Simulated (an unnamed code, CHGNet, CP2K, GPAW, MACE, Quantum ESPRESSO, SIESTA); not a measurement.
# Running void in CaCrP2O7 (66 atoms) with Quantum ESPRESSO

Aim: run void in CaCrP2O7 (66 atoms) in Quantum ESPRESSO and see how near its forces come to a plane-wave reference.

Program: Quantum ESPRESSO 7.5. Level of theory: the method is named at each step. Results are calculated unless marked as measured.

**1. Starting point**

The cell holds 66 atoms: 6 Ca, 6 Cr, 12 P and 42 O. Its edges and angles: a = 12.624 Å, b = 12.998 Å, c = 6.916 Å, α = 83.1°, β = 88.4°, γ = 67.7°. It derives from CaCrP2O7 (P-1 (measured, COD)), repeated 2×2×1. P-1 (COD entry) CaCrP2O7 (cell 6.312, 6.499, 6.916, 83.12, 88.37, 67.72), 2 x 2 x 1 conventional cells, the 2 Ca, 2 Cr, 4 P, 14 O nearest the centre removed; not relaxed, displaced by a Gaussian of 0.02 Å. Then every atom was moved at random, 0.03 Å r.m.s. a Cartesian component. Nearest the centre at fractional (0.524, 0.508, 0.525): O26 at 3.97 Å, O46 at 3.97 Å, O28 at 4.14 Å, O42 at 4.23 Å, O13 at 4.24 Å, O66 at 4.28 Å, P40 at 4.39 Å, O29 at 4.41 Å.

The yardstick, on the same geometry:

* method: Kohn-Sham DFT, PBE, PAW, plane waves (unnamed code); cutoff 420 eV, Γ point, fermi-dirac smearing of 0.05 eV, spin polarised, started with 6 parallel moments, ending at 18.0 μB in the cell; PAW set soft_2
* r.m.s. force component: 2.05 eV/Å
* longest force: 8.499 eV/Å
* pressure: 3.131 GPa
* SCF cycles: 64
* time: 37 s on 8 threads of Arm Neoverse V2, shared host
* CPU time: 4.7 min

**2. PBE, sssp-1.3.0-efficiency, 60/480 Ry**

Method: Kohn-Sham DFT, PBE, SSSP efficiency 1.3.0 pseudopotentials, plane waves.

File pw.in:

```
&control
  calculation = 'scf'
  pseudo_dir = './pseudo'
  outdir = './tmp'
  disk_io = 'none'
  tprnfor = .true.
  tstress = .true.
/
&system
  ibrav = 0
  nat = 66
  ntyp = 4
  ecutwfc = 60
  ecutrho = 480
  nosym = .true.
  occupations = 'smearing'
  smearing = 'fd'
  degauss = 0.003675
  nspin = 2
  starting_magnetization(2) = 0.5
/
&electrons
  conv_thr = 3.3e-07
  electron_maxstep = 100
  mixing_beta = 0.2
  mixing_mode = 'local-TF'
  diagonalization = 'david'
/
ATOMIC_SPECIES
Ca 40.078 Ca.upf
Cr1 51.996 Cr.upf
P 30.974 P.upf
O 15.999 O.upf
CELL_PARAMETERS angstrom
12.62400 0.00000 0.00000
4.92797 12.02760 0.00000
0.19673 0.81471 6.86503
ATOMIC_POSITIONS crystal
Ca 0.35901 0.12757 0.38962
Ca 0.13720 0.37177 0.60857
Cr1 0.13780 0.05113 0.15054
P 0.41362 0.18171 0.89022
P 0.08343 0.32572 0.11139
P 0.12280 0.10628 0.62805
O 0.37580 0.09632 0.77771
O 0.12086 0.39650 0.21445
O 0.02450 0.19185 0.76240
O 0.46078 0.12175 0.08107
O 0.03960 0.37835 0.90067
O 0.17365 0.18702 0.54145
O 0.32552 0.31386 0.45909
O 0.19148 0.01281 0.77055
O 0.06465 0.07403 0.48212
O 0.33099 0.29607 0.87663
O 0.16870 0.20360 0.13090
Ca 0.14353 0.86742 0.62166
Cr1 0.13556 0.55716 0.15572
Cr1 0.36340 0.94099 0.84416
P 0.08302 0.82947 0.11967
P 0.11695 0.61626 0.63118
P 0.38848 0.88392 0.36979
O 0.12548 0.89906 0.22765
O 0.01781 0.68858 0.75673
O 0.48618 0.80416 0.24124
O 0.02721 0.87960 0.91478
O 0.17495 0.68932 0.53143
O 0.19659 0.50728 0.76305
O 0.31046 0.98767 0.23034
O 0.06350 0.56806 0.48360
O 0.43558 0.92588 0.51136
O 0.32611 0.79933 0.87352
O 0.17675 0.69835 0.12007
Ca 0.86283 0.12685 0.38272
Cr1 0.63931 0.06062 0.14986
Cr1 0.86102 0.44026 0.83473
P 0.91494 0.18190 0.87178
P 0.61793 0.11404 0.63394
P 0.88653 0.38629 0.36623
O 0.87858 0.10459 0.78082
O 0.52174 0.19290 0.76136
O 0.97981 0.31289 0.24527
O 0.96214 0.12790 0.08320
O 0.69406 0.01296 0.76766
O 0.80402 0.48872 0.22918
O 0.56428 0.07406 0.48647
O 0.93779 0.42557 0.51021
O 0.83342 0.29490 0.87748
O 0.66946 0.20420 0.13260
Ca 0.84977 0.63894 0.38924
Ca 0.64166 0.87215 0.61351
Cr1 0.86068 0.94334 0.84118
P 0.91612 0.67707 0.87953
P 0.58461 0.82218 0.11388
P 0.88203 0.88821 0.35967
[... 6 atom lines left out ...]
O 0.80559 0.99158 0.22484
O 0.94027 0.92799 0.51370
O 0.83251 0.79183 0.87454
O 0.66965 0.69815 0.13574
K_POINTS gamma
```

Started as:

```sh
$ OMP_NUM_THREADS=1 mpirun -np 4 pw.x -in pw.in > output.txt
```

Numbers of over 12 decimals in the logs are rounded to 6 here.

What it wrote:

```text
Program PWSCF
     gamma-point specific algorithms are used
     one sub-group per band group will be used
     scalapack distributed-memory algorithm (size of sub-group:  2*  2 procs)
     Parallelization info
     sticks:   dense  smooth     PW     G-vecs:    dense   smooth      PW
     Min        5180    2588    647               312313   110416   13797
     Max        5181    2590    650               312316   110418   13800
     Sum       20721   10357   2595              1249261   441669   55195
     bravais-lattice index     =            0
     lattice parameter (alat)  =      23.8559  a.u.
     unit-cell volume          =    7034.2047 (a.u.)^3
     number of atoms/cell      =           66
     number of atomic types    =            4
     number of electrons       =       456.00
     number of Kohn-Sham states=          274
     kinetic-energy cutoff     =      60.0000  Ry
     charge density cutoff     =     480.0000  Ry
     scf convergence threshold =      3.3E-07
     mixing beta               =       0.2000
     number of iterations used =            8  local-TF  mixing
     Exchange-correlation= SLA  PW   PBX  PBC
                           (   1   4   3   4   0   0   0)
     crystal axes: (cart. coord. in units of alat)
               a(1) = (   1.000000   0.000000   0.000000 )
               a(2) = (   0.390365   0.952757   0.000000 )
               a(3) = (   0.015584   0.064537   0.543808 )
     reciprocal axes: (cart. coord. in units 2 pi/alat)
               b(1) = (  1.000000 -0.409722  0.019967 )
               b(2) = (  0.000000  1.049586 -0.124560 )
               b(3) = (  0.000000  0.000000  1.838885 )
     PseudoPot. # 1 for Ca:
     Pseudo is Ultrasoft + core correction, Zval = 10.0
     PseudoPot. # 2 for Cr:
     Pseudo is Ultrasoft + core correction, Zval = 14.0
     PseudoPot. # 3 for P :
     Pseudo is Ultrasoft + core correction, Zval =  5.0
     PseudoPot. # 4 for O :
     Pseudo is Projector augmented-wave + core cor, Zval =  6.0
     atomic species   valence    mass     pseudopotential
     Ca               10.00    40.07800     Ca( 1.00)
     Cr1              14.00    51.99600     Cr( 1.00)
     P                 5.00    30.97400     P ( 1.00)
     O                 6.00    15.99900     O ( 1.00)
     Starting magnetic structure
     atomic species   magnetization
     Ca              0.000
     Cr1             0.500
     P               0.000
     O               0.000
     No symmetry found
   Cartesian axes
     number of k points=     1  Fermi-Dirac smearing, width (Ry)=  0.0037
                       cart. coord. in units 2pi/alat
        k(    1) = (   0.0000000   0.0000000   0.0000000), wk =   1.0000000
     Dense  grid:   624631 G-vectors     FFT dimensions: ( 180, 180,  96)
     Smooth grid:   220835 G-vectors     FFT dimensions: ( 120, 125,  72)
     Check: negative core charge=   -0.000003
     Generating pointlists ...
     new r_m :   0.0731 (alat units)  1.7442 (a.u.) for type    1
     new r_m :   0.0654 (alat units)  1.5595 (a.u.) for type    2
     new r_m :   0.0464 (alat units)  1.1070 (a.u.) for type    3
     new r_m :   0.0464 (alat units)  1.1070 (a.u.) for type    4
     Initial potential from superposition of free atoms
     starting charge     449.9652, renormalised to     456.0000
     negative rho (up, down):  4.233E-03 1.394E-03
     Starting wfcs are  336 randomized atomic wfcs
     Self-consistent Calculation
     iteration #  1     ecut=    60.00 Ry     beta= 0.20
     negative rho (up, down):  1.041E-03 4.351E-03
     total energy              =   -3424.49232660 Ry
     estimated scf accuracy    <      28.68702890 Ry
     total magnetization       =    28.84 Bohr mag/cell
     absolute magnetization    =    29.25 Bohr mag/cell
     iteration #  2     ecut=    60.00 Ry     beta= 0.20
     negative rho (up, down):  1.593E-04 8.105E-03
     total energy              =   -3424.80417216 Ry
     estimated scf accuracy    <      12.58246622 Ry
     total magnetization       =    24.00 Bohr mag/cell
     absolute magnetization    =    26.35 Bohr mag/cell
     iteration #  3     ecut=    60.00 Ry     beta= 0.20
[...]
total energy              =   -3422.90660982 Ry
     estimated scf accuracy    <       8.32725329 Ry
     total magnetization       =    23.65 Bohr mag/cell
     absolute magnetization    =    26.04 Bohr mag/cell
[...]
c_bands:  2 eigenvalues not converged
[...]
c_bands:  1 eigenvalues not converged
[...]
c_bands:  1 eigenvalues not converged
[...]
c_bands:  1 eigenvalues not converged
     c_bands:  1 eigenvalues not converged
[...]
total energy              =   -3424.40881054 Ry
[...]
iteration # 54     ecut=    60.00 Ry     beta= 0.20
[...]
total energy              =   -3424.40881060 Ry
     estimated scf accuracy    <       0.00000051 Ry
     total magnetization       =    18.00 Bohr mag/cell
     absolute magnetization    =    27.41 Bohr mag/cell
     iteration # 55     ecut=    60.00 Ry     beta= 0.20
[...]
Magnetic moment per site  (integrated on atomic sphere of radius R)
     atom   1 (R=0.073)  charge=  7.3857  magn=  0.0020
     atom   2 (R=0.073)  charge=  7.3934  magn=  0.0032
     atom   3 (R=0.065)  charge= 11.0041  magn=  2.9649
[...]
atom  65 (R=0.046)  charge=  3.8834  magn= -0.0062
     atom  66 (R=0.046)  charge=  3.7901  magn= -0.0106
     End of self-consistent calculation
 ------ SPIN UP ------------
          k = 0.0000 0.0000 0.0000 ( 27598 PWs)   bands (ev):
   -68.6721 -68.6310 -68.6029 -68.4206 -68.4046 -68.3715 -40.0683 -40.0163
   -40.0082 -39.9969 -39.9742 -39.9473 -39.9389 -39.9329 -39.8805 -39.8778
   -39.8652 -39.8280 -39.7930 -39.7757 -39.7682 -39.6417 -39.5996 -39.5993
[...]
9.8054   9.8974
 ------ SPIN DOWN ----------
          k = 0.0000 0.0000 0.0000 ( 27598 PWs)   bands (ev):
[...]
8.7620   8.8517   8.8975   8.9656   9.1085   9.1481   9.2401   9.2595
     9.3585   9.4017   9.4399   9.5246   9.5647   9.6242   9.7861   9.8174
     9.8487   9.9581
     the Fermi energy is     4.4909 ev
!    total energy              =   -3424.40881043 Ry
     estimated scf accuracy    <       0.00000032 Ry
     smearing contrib. (-TS)   =      -0.01250134 Ry
     internal energy E=F+TS    =   -3424.39630909 Ry
     The total energy is F=E-TS. E is the sum of the following terms:
     one-electron contribution =   -3620.57989164 Ry
     hartree contribution      =    1989.95801238 Ry
     xc contribution           =    -577.42292086 Ry
     ewald contribution        =    -816.86074613 Ry
     one-center paw contrib.   =    -399.49076284 Ry
     total magnetization       =    18.00 Bohr mag/cell
     absolute magnetization    =    27.41 Bohr mag/cell
     convergence has been achieved in  55 iterations
     negative rho (up, down):  2.192E-04 3.134E-02
     Forces acting on atoms (cartesian axes, Ry/au):
     atom    1 type  1   force =     0.01037413    0.05827776    0.00764439
     atom    2 type  1   force =     0.07239314   -0.00173761    0.00209607
     atom    3 type  2   force =     0.02284024    0.03709521    0.00918011
[...]
atom   65 type  4   force =    -0.05422610    0.17738563   -0.00153573
     atom   66 type  4   force =     0.03749924    0.07741345   -0.02162555
     Total force =     1.160502     Total SCF correction =     0.002006
     Computing stress (Cartesian axis) and pressure
     negative rho (up, down):  2.192E-04 3.134E-02
          total   stress  (Ry/bohr**3)                   (kbar)     P=       35.65
   0.00021635  -0.00007117   0.00012630           31.83      -10.47       18.58
  -0.00007117   0.00014405   0.00013324          -10.47       21.19       19.60
   0.00012630   0.00013324   0.00036669           18.58       19.60       53.94
     Message from routine punch:
     Nothing written, as per user request (disk_io='none')
```

The job ended (4 MPI ranks of Arm Neoverse V2, shared host).

Banners, paths, timers and routine set-up lines are dropped from the logs unmarked, and long logs keep their key lines alone; longer cuts are marked.

Against the reference:

| Item | Value |
| --- | --- |
| r.m.s. force component | 2.12 eV/Å |
| r.m.s. difference of force components | 100.3 meV/Å |
| longest difference of force vectors | 336.7 meV/Å |
| force difference over r.m.s. force | 4.893 % |
| slope of forces against the reference's | 1.034 |
| correlation of force components | 0.9994 |
| pressure | 3.565 GPa |
| pressure difference | 0.4347 GPa |

Length of the force difference by element (eV/Å):

```tsv
element	atoms	mean	most
Ca	6	0.014	0.031
Cr	6	0.020	0.034
O	42	0.18	0.34
P	12	0.14	0.27
```

Local excerpt of 9 atoms (numbers count through the whole input) about Ca2, one of the 6 Ca atoms; x, y, z are measured from there.

```tsv
atom	x	y	z	distance (Å)	bonds	moment (μB)	Fx	Fy	Fz (eV/Å)
Ca2	0.00	0.00	0.00	0.00	8	0.00	1.86	-0.04	0.05
O11	-1.14	0.32	2.01	2.33	3	0.00	-1.10	-0.17	0.80
O12	-0.46	-2.28	-0.46	2.37	3	0.00	1.70	0.29	-0.58
O31	0.01	2.26	-0.86	2.42	3	-0.01	-1.29	0.10	-1.99
O48	-2.27	0.57	-0.68	2.44	3	-0.04	3.46	2.82	5.30
O13	2.06	-0.82	-1.03	2.44	2	-0.64	-0.69	-0.28	-0.27
O29	1.45	1.76	1.06	2.51	2	-0.02	-0.99	2.19	-0.07
O8	-0.16	-0.02	-2.71	2.71	3	-0.02	3.77	4.24	2.17
O16	2.13	-0.69	1.84	2.90	2	-0.04	-1.58	1.98	0.11
```

Forces lie 4.9 % from the reference's.

**3. What came out**

- force difference from the reference: QE PBE, sssp-1.3.0-efficiency, 60/480 Ry, 4.9 %

**Reading.** PBE on plane waves or a grid with other potentials, cutoffs or grids differs from the reference by 4.9 % (QE PBE, sssp-1.3.0-efficiency, 60/480 Ry) of the r.m.s. force; this holds the reference's own error, so differences of a few per cent don't tell which side is nearer the exact PBE result (QE's 60 Ry are 816 eV, against the reference's 420 eV). In our tests on small cells the SSSP efficiency potentials stood apart from two norm-conserving sets, for C–F bonds most and for P–O bonds less, so differences between them and other runs here needn't be the other run's error. In the spin-polarised runs the search for a state of lower energy was switched off. The run was spin polarised, started with 6 parallel moments, ending at 18.0 μB in the cell; that starting order needn't be the real material's, and it bears on forces, charges and levels. The reference's stress is far from hydrostatic: its diagonal is 2.9, 1.6, 4.9 GPa, compression counted positive. The published positions, changed by the recipe (random displacements or longer bonds to H), lie far from the minimum at this level of theory. The reference's pressure of 3.1 GPa belongs to a cell and atoms that aren't relaxed at this level. Without a Hubbard term or exact exchange, open shells on Cr are likely too delocalised. The electronic-structure runs sample only Γ, in a cell whose shortest periodic width is 7 Å, which is coarse for a cell with partly filled levels.

[Also dropped from logs without a mark: logging warnings of Python, and SIESTA's first energy breakdown and zero terms.]

[Logs are printed without paths, hosts, clocks, repeated set-up lines and the standing remarks that a program may print on its own settings, such as how far it seeks lower states.]

[Hosts, paths, dates, database ids (printed as entryN), source tags and the programs' standing remarks are cut or masked in the printed files.]
